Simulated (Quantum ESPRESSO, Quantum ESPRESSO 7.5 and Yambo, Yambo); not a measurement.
# A GW chain in Yambo: WSeS (2H monolayer (Janus))

How does a plane-wave GW calculation on WSeS (2H monolayer (Janus)) run from the first input to the gap?

Main program and level: Quantum ESPRESSO 7.5 and Yambo 5.3.0; PBE and many-body steps on it, plane waves.

**What was measured.**

- Gap 1.84 eV: optical gap, neutral exciton emission from PL; photoluminescence; 300 K; monolayer (non-encapsulated monolayer on SiO2/Si) (“The Defects Genome of 2D Janus Transition Metal Dichalcogenides”, 2024, arxiv:2403.06165).

### 1. The structure

The cell holds 3 atoms: 1 W, 1 S and 1 Se. Cell: a = 3.253 Å, b = 3.253 Å, c = 16.000 Å, α = 90.0°, β = 90.0°, γ = 120.0°. Vacuum lies along c.

The structure was relaxed with PBE. The runs that relaxed it are not among those shown. Spin-orbit coupling is left out unless a step names it.

### 2. Ground state

This step: Quantum ESPRESSO 7.5; DFT, PBE, plane waves, norm-conserving pseudopotentials.

The ground-state density comes first.

File pw.in:

```
&control
  calculation = 'scf'
  prefix = 'x'
  outdir = 'o'
  pseudo_dir = 'pseudo'
/
&system
  ibrav = 0
  nat = 3
  ntyp = 3
  ecutwfc = 104.0
  nbnd = 27
  force_symmorphic = .true.
/
&electrons
  conv_thr = 1e-10
  electron_maxstep = 80
  mixing_beta = 0.5
/
ATOMIC_SPECIES
  W 183.84 W.upf
  S 32.06 S.upf
  Se 78.971 Se.upf
CELL_PARAMETERS angstrom
  3.2527335269 -0.0000000002 0.0000000000
  -1.6263667633 2.8169498662 0.0000000000
  0.0000000000 0.0000000000 16.0000000000
ATOMIC_POSITIONS crystal
  W 0.3333333333 0.6666666667 0.5036869203
  S 0.6666666667 0.3333333333 0.5997416286
  Se 0.6666666667 0.3333333333 0.3965714510
K_POINTS automatic
  12 12 1 0 0 0
```

Launch:

```console
OMP_NUM_THREADS=1 mpirun -n 4 pw.x -nk 4 -in pw.in > pw.out
```

Log:

```text
Program PWSCF v.7.5 starts

     This program is part of the open-source Quantum ESPRESSO suite
     for quantum simulation of materials; please cite
         "P. Giannozzi et al., J. Phys.:Condens. Matter 21 395502 (2009);
         "P. Giannozzi et al., J. Phys.:Condens. Matter 29 465901 (2017);
         "P. Giannozzi et al., J. Chem. Phys. 152 154105 (2020);
     in publications or presentations arising from this work. More details at
     Message from routine setup:
     using ibrav=0 with symmetry is DISCOURAGED, use correct ibrav instead

     G-vector sticks info

     bravais-lattice index     =            0
     lattice parameter (alat)  =       6.1468  a.u.
     unit-cell volume          =     989.3369 (a.u.)^3
     number of atoms/cell      =            3
     number of atomic types    =            3
     number of electrons       =        44.00
     number of Kohn-Sham states=           27
     kinetic-energy cutoff     =     104.0000  Ry
     charge density cutoff     =     416.0000  Ry
     scf convergence threshold =      1.0E-10
     mixing beta               =       0.5000
     number of iterations used =            8  plain     mixing
     Exchange-correlation= PBE
                           (   1   4   3   4   0   0   0)

     celldm(1)=   6.146776  celldm(2)=   0.000000  celldm(3)=   0.000000
     celldm(4)=   0.000000  celldm(5)=   0.000000  celldm(6)=   0.000000

     crystal axes: (cart. coord. in units of alat)
               a(1) = (   1.000000  -0.000000   0.000000 )
               a(2) = (  -0.500000   0.866025   0.000000 )
               a(3) = (   0.000000   0.000000   4.918940 )

     reciprocal axes: (cart. coord. in units 2 pi/alat)
               b(1) = (  1.000000  0.577350 -0.000000 )
               b(2) = (  0.000000  1.154701 -0.000000 )
               b(3) = ( -0.000000 -0.000000  0.203296 )
     Pseudo is Norm-conserving + core correction, Zval = 14.0
     Generated using ONCVPSP code by D. R. Hamann
     Using radial grid of 1396 points,  8 beta functions with:
     Pseudo is Norm-conserving + core correction, Zval =  6.0
     Generated using ONCVPSP code by D. R. Hamann
     Using radial grid of 1146 points,  6 beta functions with:
     Pseudo is Norm-conserving + core correction, Zval = 24.0
     Generated using ONCVPSP code by D. R. Hamann
     Using radial grid of 1214 points,  6 beta functions with:
     W                14.00   183.84000     W ( 1.00)
     S                 6.00    32.06000     S ( 1.00)
     Se               24.00    78.97100     Se( 1.00)

      6 Sym. Ops. (no inversion) found

   Cartesian axes

     site n.     atom                  positions (alat units)
         1        W      tau(   1) = (  -0.0000000   0.5773503   2.4776056  )
         2        S      tau(   2) = (   0.5000000   0.2886751   2.9500929  )
         3        Se     tau(   3) = (   0.5000000   0.2886751   1.9507110  )

     number of k points=    19
                       cart. coord. in units 2pi/alat
        k(    1) = (   0.0000000   0.0000000   0.0000000), wk =   0.0138889
        k(    2) = (   0.0000000   0.0962250   0.0000000), wk =   0.0833333
        k(    3) = (   0.0000000   0.1924501   0.0000000), wk =   0.0833333
        k(    4) = (   0.0000000   0.2886751   0.0000000), wk =   0.0833333
        k(    5) = (   0.0000000   0.3849002   0.0000000), wk =   0.0833333
        k(    6) = (   0.0000000   0.4811252   0.0000000), wk =   0.0833333
        k(    7) = (  -0.0000000  -0.5773503   0.0000000), wk =   0.0416667
        k(    8) = (   0.0833333   0.1443376   0.0000000), wk =   0.0833333
        k(    9) = (   0.0833333   0.2405626   0.0000000), wk =   0.1666667
        k(   10) = (   0.0833333   0.3367877   0.0000000), wk =   0.1666667
     [... 7 further rows ...]
        k(   18) = (   0.2500000   0.5292377   0.0000000), wk =   0.1666667
        k(   19) = (   0.3333333   0.5773503   0.0000000), wk =   0.0277778

     Dense  grid:   141497 G-vectors     FFT dimensions: (  40,  40, 200)

     Initial potential from superposition of free atoms

     starting charge      43.9994, renormalised to      44.0000
     Starting wfcs are   27 randomized atomic wfcs

     per-process dynamical memory:   124.4 Mb

     Self-consistent Calculation

     iteration #  1     ecut=   104.00 Ry     beta= 0.50

     Threshold (ethr) on eigenvalues was too large:
     Diagonalizing with lowered threshold

     total energy              =    -850.42920644 Ry
     estimated scf accuracy    <       0.09941937 Ry

     iteration #  2     ecut=   104.00 Ry     beta= 0.50

     total energy              =    -850.41548202 Ry
     estimated scf accuracy    <       0.18955997 Ry

     iteration #  3     ecut=   104.00 Ry     beta= 0.50

     total energy              =    -850.44920778 Ry
     estimated scf accuracy    <       0.05633437 Ry

     iteration #  4     ecut=   104.00 Ry     beta= 0.50

     total energy              =    -850.45464945 Ry
     estimated scf accuracy    <       0.00199944 Ry

     iteration #  5     ecut=   104.00 Ry     beta= 0.50

     total energy              =    -850.45500865 Ry
     estimated scf accuracy    <       0.00250658 Ry

     iteration #  6     ecut=   104.00 Ry     beta= 0.50

     total energy              =    -850.45527810 Ry
     estimated scf accuracy    <       0.00006362 Ry

     iteration #  7     ecut=   104.00 Ry     beta= 0.50

     total energy              =    -850.45529289 Ry
     estimated scf accuracy    <       0.00000674 Ry

     iteration #  8     ecut=   104.00 Ry     beta= 0.50

     total energy              =    -850.45529381 Ry
     estimated scf accuracy    <       0.00000048 Ry

     iteration #  9     ecut=   104.00 Ry     beta= 0.50

     total energy              =    -850.45529395 Ry
     estimated scf accuracy    <       0.00000005 Ry

     iteration # 10     ecut=   104.00 Ry     beta= 0.50

     total energy              =    -850.45529396 Ry
     estimated scf accuracy    <          3.2E-09 Ry

     iteration # 11     ecut=   104.00 Ry     beta= 0.50

     End of self-consistent calculation

          k = 0.0000 0.0000 0.0000 ( 17583 PWs)   bands (ev):

  -206.3350-145.8337-145.8337-145.7891 -72.5243 -46.0289 -46.0289 -45.9901
   -45.9901 -45.9764 -36.7492 -36.6164 -36.6164 -13.2002 -11.7206  -4.6534
    -1.1561  -1.1561  -0.6767   0.2598   0.2598   1.4630   4.4247   4.4247
     4.6620   4.6620   5.8029

          k = 0.0000 0.0962 0.0000 ( 17633 PWs)   bands (ev):

  -206.3350-145.8337-145.8337-145.7891 -72.5235 -46.0289 -46.0285 -45.9902
   -45.9902 -45.9762 -36.7459 -36.6342 -36.6205 -13.0936 -11.6727  -4.5214
    -1.4823  -1.0779  -0.8418   0.1122   0.2504   1.4175   4.2374   4.3195
     4.4814   4.6779   6.0373

          k = 0.0000 0.1925 0.0000 ( 17645 PWs)   bands (ev):

  -206.3350-145.8337-145.8337-145.7891 -72.5213 -46.0289 -46.0276 -45.9906
   -45.9903 -45.9758 -36.7367 -36.6826 -36.6319 -12.7884 -11.5367  -4.1593
    -2.1650  -1.3692  -0.9379  -0.1462   0.1127   1.1831   3.7130   4.2417
     4.2727   5.0887   6.4706

          k = 0.0000 0.2887 0.0000 ( 17667 PWs)   bands (ev):

     [... further k-points ...]

     highest occupied, lowest unoccupied level (ev):     1.5289    3.2240

!    total energy              =    -850.45529396 Ry
     estimated scf accuracy    <          5.3E-11 Ry

     The total energy is the sum of the following terms:
     one-electron contribution =   -2606.54658063 Ry
     hartree contribution      =    1271.34020163 Ry
     xc contribution           =     -97.21400379 Ry
     ewald contribution        =     581.96508882 Ry

     convergence has been achieved in  11 iterations

     XML data file, charge density, pseudopotentials, collected wavefunctions

=------------------------------------------------------------------------------=
   JOB DONE.
=------------------------------------------------------------------------------=
```

Run time: 48 s. Hardware: 4 MPI ranks of Arm Neoverse V1, shared host; peak memory 0.77 GiB.

Numbers from this step:

```yaml
total_energy: -11571.0337 eV
gap: 1.695 eV
k_of_the_valence_top: 0.3333, 0.3333, 0
k_of_the_conduction_bottom: 0.3333, 0.3333, 0
least_direct_gap: 1.695 eV
```

The gap is direct, at (0.333, 0.333, 0.000).

### 3. Bands along the symmetry lines

The cheap functional maps the bands first; the places of the edges decide which points the dearer methods must see.

File pw.in:

```
&control
  calculation = 'bands'
  prefix = 'x'
  outdir = 'o'
  pseudo_dir = 'pseudo'
/
&system
  ibrav = 0
  nat = 3
  ntyp = 3
  ecutwfc = 104.0
  nbnd = 28
  force_symmorphic = .true.
/
&electrons
  conv_thr = 1e-9
  electron_maxstep = 80
  diago_full_acc = .true.
  diago_thr_init = 5e-6
/
ATOMIC_SPECIES
  W 183.84 W.upf
  S 32.06 S.upf
  Se 78.971 Se.upf
CELL_PARAMETERS angstrom
  3.2527335269 -0.0000000002 0.0000000000
  -1.6263667633 2.8169498662 0.0000000000
  0.0000000000 0.0000000000 16.0000000000
ATOMIC_POSITIONS crystal
  W 0.3333333333 0.6666666667 0.5036869203
  S 0.6666666667 0.3333333333 0.5997416286
  Se 0.6666666667 0.3333333333 0.3965714510
K_POINTS crystal
  25
  0.00000000 0.00000000 0.00000000 1
  0.06250000 0.00000000 0.00000000 1
  0.12500000 0.00000000 0.00000000 1
  0.18750000 0.00000000 0.00000000 1
  0.25000000 0.00000000 0.00000000 1
  0.31250000 0.00000000 0.00000000 1
  0.37500000 0.00000000 0.00000000 1
  0.43750000 0.00000000 0.00000000 1
  0.50000000 0.00000000 0.00000000 1
  0.47916667 0.04166667 0.00000000 1
  0.45833333 0.08333333 0.00000000 1
  0.43750000 0.12500000 0.00000000 1
  0.41666666 0.16666666 0.00000000 1
  0.39583333 0.20833333 0.00000000 1
  0.37500000 0.25000000 0.00000000 1
  0.35416666 0.29166666 0.00000000 1
  0.33333333 0.33333333 0.00000000 1
  0.29166666 0.29166666 0.00000000 1
  0.25000000 0.25000000 0.00000000 1
  0.20833333 0.20833333 0.00000000 1
  0.16666666 0.16666666 0.00000000 1
  0.12500000 0.12500000 0.00000000 1
  0.08333333 0.08333333 0.00000000 1
  0.04166667 0.04166667 0.00000000 1
  0.00000000 0.00000000 0.00000000 1
```

Log:

```text
[banner, memory and clock lines left out]
Program PWSCF v.7.5 starts

     Atomic positions and unit cell read from directory:
     o/x.save/

     Message from routine setup:
     using ibrav=0 with symmetry is DISCOURAGED, use correct ibrav instead

     G-vector sticks info

     bravais-lattice index     =            0
     lattice parameter (alat)  =       6.1468  a.u.
     unit-cell volume          =     989.3369 (a.u.)^3
     number of atoms/cell      =            3
     number of atomic types    =            3
     number of electrons       =        44.00
     number of Kohn-Sham states=           28
     kinetic-energy cutoff     =     104.0000  Ry
     charge density cutoff     =     416.0000  Ry
     Exchange-correlation= PBE
                           (   1   4   3   4   0   0   0)

     celldm(1)=   6.146776  celldm(2)=   0.000000  celldm(3)=   0.000000
     celldm(4)=   0.000000  celldm(5)=   0.000000  celldm(6)=   0.000000

     crystal axes: (cart. coord. in units of alat)
               a(1) = (   1.000000  -0.000000   0.000000 )
               a(2) = (  -0.500000   0.866025   0.000000 )
               a(3) = (   0.000000   0.000000   4.918940 )

     reciprocal axes: (cart. coord. in units 2 pi/alat)
               b(1) = (  1.000000  0.577350 -0.000000 )
               b(2) = (  0.000000  1.154701 -0.000000 )
               b(3) = ( -0.000000 -0.000000  0.203296 )
     Pseudo is Norm-conserving + core correction, Zval = 14.0
     Generated using ONCVPSP code by D. R. Hamann
     Using radial grid of 1396 points,  8 beta functions with:
     Pseudo is Norm-conserving + core correction, Zval =  6.0
     Generated using ONCVPSP code by D. R. Hamann
     Using radial grid of 1146 points,  6 beta functions with:
     Pseudo is Norm-conserving + core correction, Zval = 24.0
     Generated using ONCVPSP code by D. R. Hamann
     Using radial grid of 1214 points,  6 beta functions with:
     W                14.00   183.84000     W ( 1.00)
     S                 6.00    32.06000     S ( 1.00)
     Se               24.00    78.97100     Se( 1.00)

      6 Sym. Ops. (no inversion) found

   Cartesian axes

     site n.     atom                  positions (alat units)
         1        W      tau(   1) = (  -0.0000000   0.5773503   2.4776056  )
         2        S      tau(   2) = (   0.5000000   0.2886751   2.9500929  )
         3        Se     tau(   3) = (   0.5000000   0.2886751   1.9507110  )

     number of k points=    25
                       cart. coord. in units 2pi/alat
        k(    1) = (   0.0000000   0.0000000   0.0000000), wk =   0.0800000
        k(    2) = (   0.0625000   0.0360844   0.0000000), wk =   0.0800000
        k(    3) = (   0.1250000   0.0721688   0.0000000), wk =   0.0800000
[...]
[... 13 further rows ...]
        k(   24) = (   0.0416667   0.0721688   0.0000000), wk =   0.0800000
        k(   25) = (   0.0000000   0.0000000   0.0000000), wk =   0.0800000

     Dense  grid:   141497 G-vectors     FFT dimensions: (  40,  40, 200)

     The potential is recalculated from file :
     o/x.save/charge-density

     Starting wfcs are   27 randomized atomic wfcs +    1 random wfcs

     Band Structure Calculation

     End of band structure calculation

          k = 0.0000 0.0000 0.0000 ( 17583 PWs)   bands (ev):

  -206.3351-145.8337-145.8337-145.7891 -72.5243 -46.0289 -46.0289 -45.9901
   -45.9901 -45.9764 -36.7492 -36.6164 -36.6164 -13.2002 -11.7206  -4.6534
    -1.1561  -1.1561  -0.6767   0.2598   0.2598   1.4630   4.4247   4.4247
     4.6620   4.6620   5.8027   6.6161

          k = 0.0625 0.0361 0.0000 ( 17637 PWs)   bands (ev):

  -206.3351-145.8337-145.8337-145.7891 -72.5239 -46.0289 -46.0287 -45.9902
   -45.9901 -45.9763 -36.7473 -36.6265 -36.6187 -13.1399 -11.6935  -4.5786
[...]
4.4899   4.6389   5.9512   6.7176

          k = 0.1250 0.0722 0.0000 ( 17649 PWs)   bands (ev):

  -206.3351-145.8337-145.8337-145.7891 -72.5226 -46.0289 -46.0282 -45.9904
[...]
4.3773   4.8598   6.2347   6.9499

[...]
k = 0.0417 0.0722 0.0000 ( 17640 PWs)   bands (ev):

  -206.3351-145.8337-145.8337-145.7891 -72.5237 -46.0289 -46.0287 -45.9902
[...]
4.4989   4.6496   5.9904   6.7442

          k = 0.0000 0.0000 0.0000 ( 17583 PWs)   bands (ev):

  -206.3351-145.8337-145.8337-145.7891 -72.5243 -46.0289 -46.0289 -45.9901
   -45.9901 -45.9764 -36.7492 -36.6164 -36.6164 -13.2002 -11.7206  -4.6534
    -1.1561  -1.1561  -0.6767   0.2598   0.2598   1.4630   4.4247   4.4247
     4.6620   4.6620   5.8026   6.6162

     XML data file, pseudopotentials, collected wavefunctions
```

Wall time 19 s (4 MPI ranks); peak memory 0.56 GiB.

Numbers from this step:

- gap: 1.695 eV
- k of the valence top: 0.3333, 0.3333, 0
- k of the conduction bottom: 0.3333, 0.3333, 0
- least direct gap: 1.695 eV

The gap is 1.695 eV, as in the run before at this level.

The electronic bands at the labelled points (eV, zero at the top of the highest filled band):

```tsv
point	band 19	band 20	band 21	band 22	band 23	band 24	band 25	band 26
Γ	-2.21	-1.27	-1.27	-0.07	2.90	2.90	3.13	3.13
halfway	-2.59	-1.71	-1.61	-0.79	2.06	2.48	3.05	4.00
M	-3.19	-2.12	-1.03	-0.90	2.61	2.95	3.82	4.53
halfway	-3.34	-2.70	-2.12	-0.36	2.31	3.23	3.63	4.44
K	-3.79	-3.24	-2.32	0.00	1.70	3.10	3.74	5.17
halfway	-3.27	-2.07	-1.42	-0.70	1.82	2.57	2.89	4.35
Γ	-2.21	-1.27	-1.27	-0.07	2.90	2.90	3.13	3.13
```

[end of part 1 of 3]

[Paths, hosts, dates, memory and timing lines, banners, echoed tables and standing remarks are left out of the program output.]

[Logs are printed without paths, hosts, clocks, repeated set-up lines and the standing remarks that a program may print on its own settings, such as how far it seeks lower states.]

[Runs of the session that timed out or met a known fault of the program may be left out.]

[Hosts, paths, dates, database ids (printed as entryN), source tags and the programs' standing remarks are cut or masked in the printed files.]
